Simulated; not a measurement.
# One crystal, many levels of theory: Te2Mo (layers cut from the bulk crystal), part 2 of 2

Aim: the gap of Te2Mo (layers cut from the bulk crystal) at several levels of theory on one structure, with the time that each takes.

Density functionals, hybrids and G0W0, plane waves, PAW. Known limits of the many-body steps: finite bands, screening cutoff and k mesh; no spin-orbit coupling in G0W0; screening cutoff under 40 eV in some runs.

So far. Step 3 (PBEsol+SOC on the 6×6×1 mesh): Over mesh and listed points the gap is 1.092 eV, from k = (0.333, 0.333, 0.000) to k = (0.200, 0.200, 0.000). The least direct gap found is 1.183 eV, at k = (0.333, 0.333, 0.000). On the 6×6×1 mesh alone the same run gives 1.120 eV, so that mesh misses an edge of PBEsol+SOC: 1.120 − 1.092 = +0.028 eV.

## 5. G0W0@PBEsol, 6×6×1 mesh, 416 empty bands, screening to 70 eV, PAW set soft_1 files

G0W0 replaces the xc potential by a self-energy built once from the orbitals of the start. Levels are corrected in the window of bands that the input names, at points of the mesh.

This step: G0W0 on PBEsol, plane waves, PAW; PAW set soft_1.

input.yaml

```yaml
crystal:
  lattice:
    - [3.4443672281, 0.0, 0.0]
    - [-1.722183614, 2.9829095195, 0.0]
    - [0.0, 0.0, 30.5]
  atoms:
    - { symbol: Te, position: [0.3333333333, 0.6666666667, 0.4404721639] }
    - { symbol: Mo, position: [0.6666666667, 0.3333333333, 0.5] }
    - { symbol: Te, position: [0.3333333333, 0.6666666667, 0.5595278361] }
  periodic: [true, true, false]
kpoints:
  mp_grid: { grid: [6, 6, 1] }
hamiltonian:
  xc: pbesol
  pseudopotentials: { kind: paw, paw: { folder: soft_1 }, xc_functional: pbe }
scf:
  occupations: { method: fixed }
  convergence: { dr2_threshold: 1.0e-10 }
gw:
  n_empty_bands: 416
  ecut_chi: 70.0
  qp_bands: [v2, c2]
  qp_kpoints: band_edges
  screening: { model: contour_deformation }
```

On the command line:

```bash
> dft run input.yaml --threads 2 --pin off --max-ram 73728MiB --backend cuda --events-out ev --progress --plain --runs-dir out --devices 1 --max-vram 13GiB
```

Numbers of over 12 decimals in the logs are rounded to 6 here.

What it wrote:

```text
GPUs: using 1 of 1 available (devices: 1).
[...]
GPU FFT provider: cuFFT
GPU libraries: cuBLAS 13.8.2, cuFFT 12.4.0, cuSOLVER 12.3.4
Crystal: 3 atoms, lattice volume = 313.364 Å³
Basis set: ecut = 420 eV, 6089 PW (Γ)
Bands: 28, of which v1, the nominal top of the filled ones, is band 23 counted from 1 (22 counted from 0)
Symmetry: 12 space group operations
[...]
k-points: 7 of 36 (time reversal used)
[...]
1    25     -2.5074   -13.2527    -3.7719   -17.6833  0.7196    -1.8270    -1.8487  root
[...]
6    22     -6.7353   -18.4342     1.9551   -16.3458  0.6885    -6.8696    -6.8686  root
     6    23     -4.8838   -18.1479     0.3640   -17.9328  0.6991    -4.7356    -4.7350  root
     6    24     -3.5644   -15.2623    -3.8522   -19.8208  0.6934    -2.8362    -2.8581  root
     6    25     -3.1097   -12.9089    -3.6953   -17.2428  0.7179    -2.4541    -2.4712  root
[key lines of the parts left out:]
SCF converged after 14 iterations
Free energy (F): -18701.469908 eV
Fermi energy:    -4.883841 eV
```

It took 17 s on 1 × NVIDIA H100 80GB HBM3 (shared by 6 runs) with 2 threads of AMD EPYC 7R13 (Zen 3), shared host; peak memory 1.7 GiB.

This step gave:

* bands summed: 439
* plane waves in the screening matrix: 431
* G0W0 gap over the corrected points: 1.682 eV
* k of the valence top: 0.3333, 0.3333, 0
* k of the conduction bottom: 0.1667, 0.1667, 0
* starting gap on the mesh: 1.271 eV
* Z at the valence top: 0.6991
* Z at the conduction bottom: 0.7148
* least direct G0W0 gap over the corrected points: 1.877 eV

Over all 7 irreducible mesh points the G0W0 gap is 1.682 eV, from k = (0.333, 0.333, 0.000) to k = (0.167, 0.167, 0.000). The PBEsol gap of this run on the mesh is 1.271 eV. The two states that bound the G0W0 gap lie that far apart at the start, so the correction of the gap is 1.682 − 1.271 = +0.411 eV.

## 6. The ladder

Each gap is the least one over the points named; times are wall times on shared hosts, not benchmarks. A G0W0 time includes the run's own self-consistent start. Runs with listed points see these and the mesh alone, so an edge that moves elsewhere is missed. Rows marked * are further runs, not shown as steps, whose inputs differ from the G0W0 step on the same start in the columns given; solver thresholds can differ too.

| level | mesh | files, cutoff | bands summed, screening | points | gap (eV) | valence top | conduction bottom | least direct gap (eV) | time |
| --- | --- | --- | --- | --- | --- | --- | --- | --- | --- |
| PBEsol | 6×6×1 | soft_1 PAW, 420 eV | - | mesh and path | 1.209 | (0.333, 0.333, 0.000) | (0.200, 0.200, 0.000) | 1.319 | 7.8 s |
| PBEsol+SOC | 6×6×1 | soft_1 PAW, 420 eV | - | mesh and listed points | 1.092 | (0.333, 0.333, 0.000) | (0.200, 0.200, 0.000) | 1.183 | 6.5 s |
| HSE06 | 6×6×1 | soft_1 PAW, 420 eV | - | mesh and listed points | 1.653 | (0.333, 0.333, 0.000) | (0.200, 0.200, 0.000) | 1.800 | 18 s |
| G0W0@PBEsol* | 6×6×1 | soft_1 PAW, 420 eV | 189, 38 eV | all 7 irreducible mesh points | 1.651 | (0.333, 0.333, 0.000) | (0.167, 0.167, 0.000) | 1.876 | 10 s |
| G0W0@PBEsol | 6×6×1 | soft_1 PAW, 420 eV | 439, 70 eV | all 7 irreducible mesh points | 1.682 | (0.333, 0.333, 0.000) | (0.167, 0.167, 0.000) | 1.877 | 17 s |

## 7. Summary of results

```
PBEsol, over mesh and path                                         : 1.209 eV
PBEsol+SOC, over mesh and listed points                            : 1.092 eV
HSE06, over mesh and listed points                                 : 1.653 eV
G0W0@PBEsol (439 bands, 6×6×1), over all 7 irreducible mesh points : 1.682 eV
known limits                                                       : finite bands, screening cutoff and k mesh; no spin-orbit coupling in G0W0; screening cutoff under 40 eV in some runs
```

The rows run from 1.092 eV (PBEsol+SOC) to 1.682 eV (G0W0@PBEsol (439 bands, 6×6×1)). They differ in bands and screening cutoff of G0W0 and the points over which the gap was sought as well as in level, so only pairs that share these are like for like. PBEsol+SOC against PBEsol: 1.092 − 1.209 = −0.117 eV, with the same mesh, set of files (read in its fully relativistic form for the spin-orbit run) and cutoff, and both edges at the same k points. The spin-orbit run sees mesh and listed points alone, so its gap is an upper bound: the coupling can move an edge off these points, the more so as this crystal has no centre of inversion, and the change over the zone, its sign included where it is small, is not known. HSE06 against PBEsol: 1.653 − 1.209 = +0.444 eV, with the same mesh, files and cutoff, and both edges at the same k points. G0W0@PBEsol (439 bands, 6×6×1) moves the gap of its own start on the mesh by 1.682 − 1.271 = +0.411 eV, between the same two levels. Over mesh and path, PBEsol puts the conduction bottom at k = (0.200, 0.200, 0.000), where no G0W0 correction was computed. The G0W0 gap over the whole zone is therefore not known from this run; at its settings it can only be equal to or under the 1.682 eV found, and no correction is carried over from another point. For the start itself the gap is 1.209 eV over mesh and path and 1.271 eV on the mesh of the G0W0 run. What spin-orbit coupling does to the G0W0 levels was not computed, so no sum with the G0W0 gap is formed. For G0W0@PBEsol: from 189 bands and 38 eV to 439 bands and 70 eV the gap moves by 1.682 − 1.651 = +0.031 eV; bands and screening cutoff rise together, so their parts are not told apart. Two runs can't test a law of convergence, so the limit is not known. The G0W0 runs are scalar-relativistic. No pair of G0W0 runs that differ in the mesh alone is shown (6×6×1 is a supercell whose nearest images lie 21 Å apart), so the error from the mesh is not known here. G0W0 is shown with one set of atomic data (soft_1 PAW), so the error from the files is not known here. A screening cutoff under 40 eV is crude: G0W0@PBEsol with 189 bands at 38 eV.

[Paths, hosts, dates, memory and timing lines, banners, echoed tables and standing remarks are left out of the program output.]

[Logs are printed without paths, hosts, clocks, repeated set-up lines and the standing remarks that a program may print on its own settings, such as how far it seeks lower states.]

[Runs of the session that timed out or met a known fault of the program may be left out.]

[Cells called generated may have been cut or substituted from an entry of the Crystallography Open Database or the Materials Project.]

[Hosts, paths, dates, database ids (printed as entryN), source tags and the programs' standing remarks are cut or masked in the printed files.]
